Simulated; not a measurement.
**Sensitivity of the G0W0 gap of GaAs (F-43m)**

A base run on GaAs (F-43m), then changed inputs.

Calculated with an electronic-structure code; G0W0 on PBE, plane waves, PAW; PAW set soft_1.

This is a report of a sequence of runs, with most program output left out.

## 1. The starting structure

Symmetry: F-43m, No. 216, cubic system. Conventional cell: a = 5.654 Å, b = 5.654 Å, c = 5.654 Å, α = 90.00°, β = 90.00°, γ = 90.00°. Nearest to Ga lie 4 As at 2.45 Å. Nearest to As lie 4 Ga at 2.45 Å. Farther neighbours are not listed.

The cell and positions come from the Crystallography Open Database and are kept as given unless a step says otherwise.

## 2. The base run: 6×6×6 mesh, 102 empty bands, screening to 100 eV, PAW set soft_1 files

Now the one-shot GW correction: screening in the RPA, then the self-energy of the levels asked for. This step takes PAW set soft_1 files.

input.yaml reads:

```yaml
crystal:
  lattice:
    - [0.0, 2.82685, 2.82685]
    - [2.82685, 0.0, 2.82685]
    - [2.82685, 2.82685, 0.0]
  atoms:
    - { symbol: Ga, position: [0.0, 0.0, 0.0] }
    - { symbol: As, position: [0.25, 0.25, 0.25] }
kpoints:
  mp_grid: { grid: [6, 6, 6] }
hamiltonian:
  xc: pbe
  pseudopotentials: { kind: paw, paw: { folder: soft_1 } }
scf:
  occupations: { method: fixed }
gw:
  n_empty_bands: 102
  ecut_chi: 100
  qp_bands: [v2, c2]
  qp_kpoints: band_edges
  screening: { model: contour_deformation }
```

The run is started by

```bash
$ dft run input.yaml --threads 3 --pin off --max-ram 92160MiB --backend cuda --events-out ev --progress --plain --runs-dir out --devices 1 --max-vram 13GiB
```

It took 19 s on 1 × NVIDIA H100 80GB HBM3 (shared by 6 runs) with 3 threads of AMD EPYC 7R13 (Zen 3), shared host; peak memory 1.1 GiB.

This step gave:

* bands summed: 116
* RPA ε∞ on this mesh (eigenvalues): 50.08, 50.08, 50.08
* plane waves in the screening matrix: 113
* q-points in the mesh: 216
* G0W0 gap on the mesh: 1.311 eV
* k of the valence top: 0, 0, 0
* k of the conduction bottom: 0, 0, 0
* starting gap on the mesh: 0.5160 eV
* Z at the valence top: 0.7493
* Z at the conduction bottom: 0.7606
* least direct G0W0 gap on the computed points: 1.311 eV

The gap on the mesh goes from 0.52 eV to 1.31 eV, a correction of +0.79 eV. Between the two edge states, bare exchange in place of the xc potential would open the gap by 5.55 eV, and correlation takes back 4.76 eV.

## 3. Variant: potentials

Other atomic data (norm-conserving) test the pseudisation: the cutoff goes from 420 to 1142.88 eV, with the same valence electrons.

This step: G0W0 on PBE, plane waves, norm-conserving pseudopotentials.

input.yaml: that of step 2 with these lines changed.

```diff
@@ -12,3 +12,3 @@
   xc: pbe
-  pseudopotentials: { kind: paw, paw: { folder: soft_1 } }
+  pseudopotentials: { kind: nc }
 scf:
```

It took 19 s on 1 × NVIDIA H100 80GB HBM3 (shared by 6 runs) with 3 threads; peak memory 1.2 GiB.

The G0W0 gap on the mesh is 1.333 eV.

Against the base:

```
setting            base          variant
  files  PAW set soft_1  norm-conserving
```

| quantity | variant | base |
| --- | --- | --- |
| starting gap on the mesh | 0.512 | 0.516 |
| G0W0 gap on the mesh | 1.333 | 1.311 |
| least direct G0W0 gap on the computed points | 1.333 | 1.311 |
| Z at the valence top | 0.749 | 0.749 |
| Z at the conduction bottom | 0.760 | 0.761 |

## 4. Variant: potentials

This step: G0W0 on PBE, plane waves, PAW.

input.yaml: that of step 3 with these lines changed.

```diff
@@ -12,3 +12,3 @@
   xc: pbe
-  pseudopotentials: { kind: nc }
+  pseudopotentials: { kind: paw, source: dft }
 scf:
```

Run time: 22 s. Hardware: 1 × NVIDIA H100 80GB HBM3 (shared by 6 runs) with 3 threads; peak memory 1.2 GiB; 25 s of CPU time.

The G0W0 gap on the mesh is 1.312 eV.

Against the base:

| setting | base | variant |
| --- | --- | --- |
| files | PAW set soft_1 | hard PAW |

```csv
quantity,variant,base
starting gap on the mesh,0.518,0.516
G0W0 gap on the mesh,1.312,1.311
least direct G0W0 gap on the computed points,1.312,1.311
Z at the valence top,0.749,0.749
Z at the conduction bottom,0.761,0.761
```

## 5. Variant: frequency model

A plasmon pole stands in for the full frequency dependence of the screening; this run shows what that costs in accuracy.

This step: G0W0 on PBE, plane waves, PAW; PAW set soft_1.

input.yaml, the sections that differ from step 4:

```yaml
hamiltonian:
  xc: pbe
  pseudopotentials: { kind: paw, paw: { folder: soft_1 } }
gw:
  n_empty_bands: 102
  ecut_chi: 100
  qp_bands: [v2, c2]
  qp_kpoints: band_edges
  screening: { model: godby_needs }
# crystal, kpoints, scf: as in step 4
```

It took 19 s on 1 × NVIDIA H100 80GB HBM3 (shared by 6 runs) with 3 threads; peak memory 1.2 GiB; 24 s of CPU time.

The G0W0 gap on the mesh is 1.401 eV.

Against the base:

```csv
setting,base,variant
frequency model,contour deformation,plasmon pole
```

| quantity | variant | base |
| --- | --- | --- |
| starting gap on the mesh | 0.516 | 0.516 |
| G0W0 gap on the mesh | 1.401 | 1.311 |
| least direct G0W0 gap on the computed points | 1.401 | 1.311 |
| Z at the valence top | 0.790 | 0.749 |
| Z at the conduction bottom | 0.796 | 0.761 |

## 6. Results

* base: 1.31 eV, 19 s
* potentials: 1.33 eV, 19 s
* potentials: 1.31 eV, 22 s
* frequency model: 1.40 eV, 19 s

In words: Potentials: the gap moves by +0.02 eV (the plane-wave cutoff goes from 420 to 1142.88 eV). Potentials: the gap moves by +0.001 eV (the plane-wave cutoff goes from 420 to 1020 eV). Frequency model: the gap moves by +0.09 eV. All runs here use a coarse mesh and modest cutoffs; they test settings and are not final values. The 6×6×6 mesh is coarse for this cell (its supercell is 24 Å along the shortest edge). The RPA ε∞ on it, from the PBE start, is 50.08; such meshes misread the long-range screening, most where the gap is narrow. The RPA ε∞ on this mesh reaches over 25; with a narrow direct gap a coarse mesh can overstate it, and the correction is then too small. The many-body steps are scalar-relativistic: spin-orbit coupling is not in them.

[Paths, hosts, dates, memory and timing lines, banners, echoed tables and standing remarks are left out of the program output.]

[Logs are printed without paths, hosts, clocks, repeated set-up lines and the standing remarks that a program may print on its own settings, such as how far it seeks lower states.]

[Runs of the session that timed out or met a known fault of the program may be left out.]

[Cells called generated may have been cut or substituted from an entry of the Crystallography Open Database or the Materials Project.]

[Hosts, paths, dates, database ids (printed as entryN), source tags and the programs' standing remarks are cut or masked in the printed files.]
